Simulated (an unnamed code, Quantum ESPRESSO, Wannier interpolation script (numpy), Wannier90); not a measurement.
# Spin Hall response of TiNb, part 2 of 2

Wanted: a Wannier model of TiNb with spin–orbit coupling and its spin Hall conductivity.

Quantum ESPRESSO and Wannier90; PBE, plane waves, spinors with spin–orbit coupling; Wannier interpolation.

So far. Step 2 (SCF on spinors): The run, held to time reversal, converged; its Fermi energy lies at 15.65 eV on this program's zero.

**7. Check of the interpolation**

Level of this step: PBE plane-wave DFT on spinors with spin-orbit coupling, PseudoDojo norm-conserving fully relativistic potentials; Wannier interpolation (Wannier90).

Before any sum the model is held against the path.

File w.win:

```
(the same file with)
geninterp = true
```

On the command line:

```
$ OMP_NUM_THREADS=1 postw90.x w > geninterp.out
```

Log:

```text
[excerpt: banners, tables of k-points and intermediate centres left out]
                                    SYSTEM
                                    ------
                              Lattice Vectors (Ang)
                    a_1     1.641004  -2.318045   0.000000
                    a_2     1.641004   2.318045   0.000000
                    a_3     0.000000   0.000000   4.645946
                   Unit Cell Volume:      35.34564  (Ang^3)
                        Reciprocal-Space Vectors (Ang^-1)
                    b_1     1.914433  -1.355277   0.000000
                    b_2     1.914433   1.355277  -0.000000
                    b_3    -0.000000   0.000000   1.352402
 *----------------------------------------------------------------------------*
 |   Site       Fractional Coordinate          Cartesian Coordinate (Ang)     |
 +----------------------------------------------------------------------------+
 | ti   1   0.50000   0.50000   0.50000   |    1.64100   0.00000   2.32297    |
 | nb   1   0.00000   0.00000   0.00000   |    0.00000   0.00000   0.00000    |
 *----------------------------------------------------------------------------*
 *-------------------------------- POSTW90 -----------------------------------*
 |  Number of Wannier Functions               :                36             |
 |  Number of electrons per state             :                 1             |
 |  Scissor shift applied to conduction bands :             0.000             |
 |  Number of valence bands                   :       not defined             |
 |  Fermi energy (eV)                         :             0.000             |
 |  Output verbosity (1=low, 5=high)          :                 1             |
 |  Timing Level (1=low, 5=high)              :                 1             |
[... cut ...]
 *----------------------------------------------------------------------------*
 *------------------------Generic Band Interpolation--------------------------*
 |  Compute Properties at given k-points      :                 T             |
 |  Calculate band gradients                  :                 F             |
 |  Write data into a single file             :                 T             |
 *----------------------------------------------------------------------------*
 *---------------------------------- K-MESH ----------------------------------*
 +----------------------------------------------------------------------------+
 |                    Distance to Nearest-Neighbour Shells                    |
 |                    ------------------------------------                    |
 |          Shell             Distance (Ang^-1)          Multiplicity         |
 |          -----             -----------------          ------------         |
 +----------------------------------------------------------------------------+
 | The b-vectors are chosen automatically                                     |
 | The following shells are used:                       1,  2,  3             |
 +----------------------------------------------------------------------------+
 |                        Shell   # Nearest-Neighbours                        |
 |                        -----   --------------------                        |
 |                          1               2                                 |
 |                          2               4                                 |
 |                          3               2                                 |
 +----------------------------------------------------------------------------+
 | Completeness relation is fully satisfied [Eq. (B1), PRB 56, 12847 (1997)]  |
 +----------------------------------------------------------------------------+
 |                  b_k Vectors (Ang^-1) and Weights (Ang^2)                  |
 |                  ----------------------------------------                  |
 |            No.         b_k(x)      b_k(y)      b_k(z)        w_b           |
 |            ---        --------------------------------     --------        |
 +----------------------------------------------------------------------------+
 |                           b_k Directions (Ang^-1)                          |
 |                           -----------------------                          |
 |            No.           x           y           z                         |
 |            ---        --------------------------------                     |
 +----------------------------------------------------------------------------+
 Reading restart information from file w.chk :
 written on   at 01:20:51 ... done
 *---------------------------------------------------------------------------*
 |                      Generic Band Interpolation routines                  |
 *---------------------------------------------------------------------------*
 |                                All done.                                  |
 *---------------------------------------------------------------------------*
 *===========================================================================*
 *===========================================================================*
 All done: postw90 exiting
```

Wannier model against the run's bands. Electronic bands along the path, in eV, zero at the Fermi level; # counts the bands kept:

```csv
point,#5,#6,#7,#8,#9,#10,#11,#12
Γ,-1.15,-1.15,0.71,0.71,0.73,0.73,0.78,0.78
halfway,-1.48,-1.48,-0.22,-0.22,0.15,0.15,1.05,1.05
Y,-2.59,-2.59,-1.00,-1.00,1.69,1.69,2.96,2.96
halfway,-2.42,-2.42,-1.06,-1.06,1.21,1.21,3.02,3.02
C0,-2.00,-2.00,-1.18,-1.18,0.39,0.39,2.85,2.85
halfway,-1.50,-1.50,-0.71,-0.71,-0.44,-0.44,0.29,0.29
Σ0,-2.00,-2.00,-1.18,-1.18,0.39,0.39,2.85,2.85
halfway,-1.16,-1.16,-0.54,-0.54,0.67,0.67,0.79,0.79
Γ,-1.15,-1.15,0.71,0.71,0.73,0.73,0.78,0.78
halfway,-0.98,-0.98,0.49,0.49,0.51,0.51,0.80,0.80
Z,-0.72,-0.72,-0.32,-0.32,0.15,0.15,0.47,0.47
```

The same for DFT:

```csv
point,#5,#6,#7,#8,#9,#10,#11,#12
Γ,-1.15,-1.15,0.71,0.71,0.73,0.73,0.78,0.78
Y,-2.58,-2.58,-0.99,-0.99,1.63,1.63,2.92,2.92
C0,-2.00,-2.00,-1.18,-1.18,0.40,0.40,2.75,2.75
Σ0,-2.00,-2.00,-1.18,-1.18,0.40,0.40,2.75,2.75
Γ,-1.15,-1.15,0.71,0.71,0.73,0.73,0.78,0.78
Z,-0.72,-0.72,-0.24,-0.24,0.16,0.16,0.49,0.49
```

Read from the output:

```
miss along the path near the Fermi energy, r.m.s.  : 0.024 eV
miss along the path near the Fermi energy, largest : 0.0941 eV
```

**8. Interpolation on dense meshes**

The spin Berry curvature peaks sharply where spin–orbit coupling splits states near the Fermi energy, so the sum is repeated on finer meshes, and a temperature smooths the occupation step.

A script takes Wannier90's subspace and gauge as they are, with no iterations of its own, and reads the exact spin matrices. Pairs of states closer than 0.02 eV are damped in the spin and orbital sums (the key broadening serves the optics alone). Meshes are rounded to multiples of the Wannier mesh, and the results are averaged over the point group, which imposes its zeros and equalities. 

File berry.in:

```
seed = w
model = wannier90
reduce_mesh = true
fermi_energy = 15.64973
temperature = 100
threads = 4
electrons = 9
meshes = 25 25 15  50 50 30  75 75 45
outer_window = 9.51 55.51
frozen_window = 9.51 18.65
broadening = 0.2
```

On the command line:

```
$ python berry.py berry.in
```

Log:

```text
Wannier interpolation of Berry-phase quantities

 bands 74, functions 36, k-points 75 (5 5 3), neighbours 8
 states in the outer window: 68 to 72; frozen: 10 to 20
 subspace: Omega_I = 31.5582 A^2 [...]; least singular value of the projections 5.63e-02; [...]; share on the trial orbitals 0.9725
 total spread 54.3273 A^2
   n      centre (A)                     spread (A^2)
   1    1.6410    0.0000    2.3230     1.9770
   2    1.6410    0.0000    2.3230     1.9770
   3    1.6410    0.0000    2.3230     2.0314
   4    1.6410    0.0000    2.3230     2.0314
   5    1.6410    0.0000    2.3230     2.0142
   6    1.6410    0.0000    2.3230     2.0142
[...]
sums are averaged over 16 operations of the point group (8 with time reversal)
 Fermi level of the model for 9 electrons at 100 K: 15.6519 eV (+2 meV from the typed one)
 model ready after 6 s

 anomalous Hall conductivity at the Fermi level (S/cm)
   mesh            T = 0: yz          zx          xy    |  T: yz          zx          xy       seconds   points summed
   25   25   15          0.0         0.0         0.0  |         0.0         0.0         0.0       5.9      9375
   50   50   30          0.0         0.0         0.0  |         0.0         0.0         0.0       8.7     13950
   75   75   45          0.0         0.0         0.0  |         0.0         0.0         0.0      23.4     38400
 mesh 25 25 15: spin Hall z:xy x:yz y:zx     -31.0     191.3      41.1; orbital    4187.4    4496.1    3401.9; Nernst   0.000   0.000   0.000
 mesh 50 50 30: spin Hall z:xy x:yz y:zx     -50.3     195.3      28.1; orbital    4206.3    4643.5    3436.5; Nernst   0.000   0.000   0.000
 mesh 75 75 45: spin Hall z:xy x:yz y:zx     -48.8     213.3      54.6; orbital    4220.7    4694.7    3440.2; Nernst   0.000   0.000   0.000
 largest part removed by the averaging on the shifted mesh 25 25 15 (noise of model and mesh): ahc 0, shc 34, ohc 492

 at the Fermi level, T = 100 K: states below 9.000, density of states 3.728 /eV a cell
[...]
plasma energies xx yy zz (eV):    6.881    6.259    6.061
[...]
spin Hall conductivity ((hbar/e) S/cm); rows current, columns field
   x         0.0        0.0        0.0
             0.0        0.0      213.3
             0.0     -207.6        0.0
   y         0.0        0.0      -49.9
             0.0        0.0        0.0
            54.6        0.0        0.0
   z         0.0      -48.8        0.0
            23.7        0.0        0.0
             0.0        0.0        0.0
 orbital (atom-centred) Hall conductivity ((hbar/e) S/cm); rows current, columns field
   x         0.0        0.0        0.0
             0.0        0.0     4694.7
             0.0    -4322.8        0.0
   y         0.0        0.0    -2918.2
             0.0        0.0        0.0
          3440.2        0.0        0.0
   z         0.0     4220.7        0.0
         -4342.7        0.0        0.0
             0.0        0.0        0.0
[...]
done after 44 s
```

The job ended after 45 s (4 threads; peak memory 0.4 GiB).

The model follows the run's bands within 1.5 eV of the Fermi energy to 24 meV r.m.s. and 94 meV at worst, inside the 50 and 400 meV that were set as limits.

On the meshes from coarse to fine the spin Hall component z:xy at 100 K reads -31, -50 and -49 (hbar/e) S/cm. The last step changes it by about 3 %.

T = 100 K, mesh [75, 75, 45]. Table of spin Hall conductivity by shift of the Fermi energy, zero at the neutral filling; values in (hbar/e) S/cm:

```csv
shift of the Fermi energy (eV),z:xy,x:yz,y:zx
-1.50,182,-107,25.5
-1.40,47.8,32,-5.8
-1.35,20.2,50.9,-26.4
-1.25,132,142,128
-1.20,225,197,202
-1.10,479,374,202
-1.00,132,170,69.6
-0.95,68.7,101,-130
-0.85,-59.1,12.8,-188
-0.75,-294,34.9,-64.7
-0.70,-441,-7,-32.6
-0.60,-231,-136,-17.2
-0.55,-95.1,-97.9,-16.8
-0.45,-71.5,-102,177
-0.35,-60.2,-147,87.4
-0.30,-98.8,-148,160
-0.20,-175,-621,185
-0.10,-44.2,-55.5,-40.2
-0.05,-31.1,61.2,18.6
0.00,-48.8,213,54.6
0.05,-65.3,184,-47.3
0.10,-88.7,96.6,-104
0.20,-160,5.9,-93.3
0.30,-399,-43.5,-34.6
0.35,-491,-66.2,12.6
0.45,-318,-79,11.3
0.55,-226,-50.9,-31.7
0.60,-192,-55.9,-85.6
0.70,-235,-179,-221
0.75,-295,-274,-258
0.85,-394,-297,-304
0.95,-262,-270,-310
1.00,-241,-275,-305
1.10,-257,-222,-226
1.20,-194,-224,-206
1.25,-202,-232,-194
1.35,-228,-244,-190
1.40,-228,-235,-183
1.50,-210,-220,-186
```

**9. Spin Hall conductivity by postw90**

postw90 gives one component by its own formula, as a check of size and sign.

File w.win:

```
(the same file with)
berry = true
berry_task = shc
shc_method = qiao
berry_kmesh = 20 20 12
shc_alpha = 1
shc_beta = 2
shc_gamma = 3
kubo_adpt_smr = false
kubo_smr_fixed_en_width = 0.05
fermi_energy_min = 14.6497
fermi_energy_max = 16.6497
fermi_energy_step = 0.1
```

On the command line:

```
$ OMP_NUM_THREADS=1 mpirun -n 4 postw90.x w > shc.out
```

Log:

```text
[excerpt: banners, tables of k-points and intermediate centres left out]
                                    SYSTEM
                                    ------
                              Lattice Vectors (Ang)
                    a_1     1.641004  -2.318045   0.000000
                    a_2     1.641004   2.318045   0.000000
                    a_3     0.000000   0.000000   4.645946
                   Unit Cell Volume:      35.34564  (Ang^3)
                        Reciprocal-Space Vectors (Ang^-1)
                    b_1     1.914433  -1.355277   0.000000
                    b_2     1.914433   1.355277  -0.000000
                    b_3    -0.000000   0.000000   1.352402
 *----------------------------------------------------------------------------*
 |   Site       Fractional Coordinate          Cartesian Coordinate (Ang)     |
 +----------------------------------------------------------------------------+
 | ti   1   0.50000   0.50000   0.50000   |    1.64100   0.00000   2.32297    |
 | nb   1   0.00000   0.00000   0.00000   |    0.00000   0.00000   0.00000    |
 *----------------------------------------------------------------------------*
 *-------------------------------- POSTW90 -----------------------------------*
 |  Number of Wannier Functions               :                36             |
 |  Number of electrons per state             :                 1             |
 |  Scissor shift applied to conduction bands :             0.000             |
 |  Number of valence bands                   :       not defined             |
 |  Fermi energy     :      21 steps from   14.650 to   16.650 eV             |
 |  Output verbosity (1=low, 5=high)          :                 1             |
 |  Timing Level (1=low, 5=high)              :                 1             |
[... cut ...]
 +----------------------------------------------------------------------------+
 | Completeness relation is fully satisfied [Eq. (B1), PRB 56, 12847 (1997)]  |
 +----------------------------------------------------------------------------+
 |                  b_k Vectors (Ang^-1) and Weights (Ang^2)                  |
 |                  ----------------------------------------                  |
 |            No.         b_k(x)      b_k(y)      b_k(z)        w_b           |
 |            ---        --------------------------------     --------        |
 +----------------------------------------------------------------------------+
 |                           b_k Directions (Ang^-1)                          |
 |                           -----------------------                          |
 |            No.           x           y           z                         |
 |            ---        --------------------------------                     |
 +----------------------------------------------------------------------------+
 Reading restart information from file w.chk :
 written on   at 01:20:51 ... done
 Reading overlaps from w.mmn in get_AA_R
 Reading spin matrices from w.spn in get_SS_R : Created
 Reading spin matrices from w.spn in get_SHC_R : Created
 Reading overlaps from w.mmn in get_SHC_R
 Properties calculated in module  b e r r y
   * Spin Hall Conductivity
     Qiao's SHC (Phys.Rev.B 98.214402)
     Fermi energy scan
 Calculation started
 Interpolation grid: 20 20 12
 Using fixed smearing
       fixed smearing width    0.050 eV
 Output data files related to Spin Hall conductivity:
   * w-shc-fermiscan.dat
 All done: postw90 exiting
```

T = 0 K, mesh [20, 20, 12]. Table of spin Hall conductivity, z:xy by shift of the Fermi energy, zero at the Fermi energy typed for the model:

```csv
shift of the Fermi energy (eV),"spin Hall conductivity, z:xy ((hbar/e) S/cm)"
-1.000,161
-0.900,-22.4
-0.800,-118
-0.700,-318
-0.600,-703
-0.500,-73.1
-0.400,32.7
-0.300,-116
-0.200,-64
-0.100,-57.1
0.000,-56.6
0.100,-83.9
0.200,-125
0.300,-1587
0.400,-1024
0.500,-834
0.600,-122
0.700,-251
0.800,-310
0.900,-177
1.000,-225
```

The scan is centred on the Fermi energy typed for the model. At zero temperature and on this coarse mesh it is a rough check: at zero shift it gives -56.6, and the dense sum at 100 K gave -48.8 for this component. The two also damp close pairs of states differently (0.05 and 0.02 eV), which matters where spin–orbit splittings are that small.

**10. What came out**

```
spin Hall conductivity z:xy (spin:current,field) at 100 K : -49 (hbar/e) S/cm
Wannier functions                                         : 36, miss along the path 24 meV r.m.s. near the Fermi energy
```

The spin Hall conductivity z:xy is -49 (hbar/e) S/cm (in doubt, see below). Within ±1.0 eV this spin Hall component is largest in size, about -491, with the Fermi energy shifted by 0.35 eV, and it changes sign in that range; away from zero shift the mesh wasn't checked. The largest component of the tensor is another one, x:yz with 213 on the last mesh and 195 on the one before. In doubt: the spin Hall value (not converged in the mesh; on the coarsest mesh the averaging over the point group removed a part that isn't small against it). Only the intrinsic part is computed; wherever there are carriers, scattering adds side-jump and skew parts of either sign. The cell comes from a database of computed structures and need not be a phase that has been made.

[Logs and program files are shortened in this print: banners, set-up blocks, solver, clock and traceback lines can be left out without a mark of their own.]

[Logs are printed without paths, hosts, clocks, repeated set-up lines and the standing remarks that a program may print on its own settings, such as how far it seeks lower states.]

[Hosts, paths, dates, database ids (printed as entryN), source tags and the programs' standing remarks are cut or masked in the printed files.]

[Where a cell is said to come from a database of computed structures, the database is the Materials Project.]

[Lattice constants of own cells that a recipe calls measured were typed without a cited source.]

[This study's Quantum ESPRESSO runs used version 7.5.]
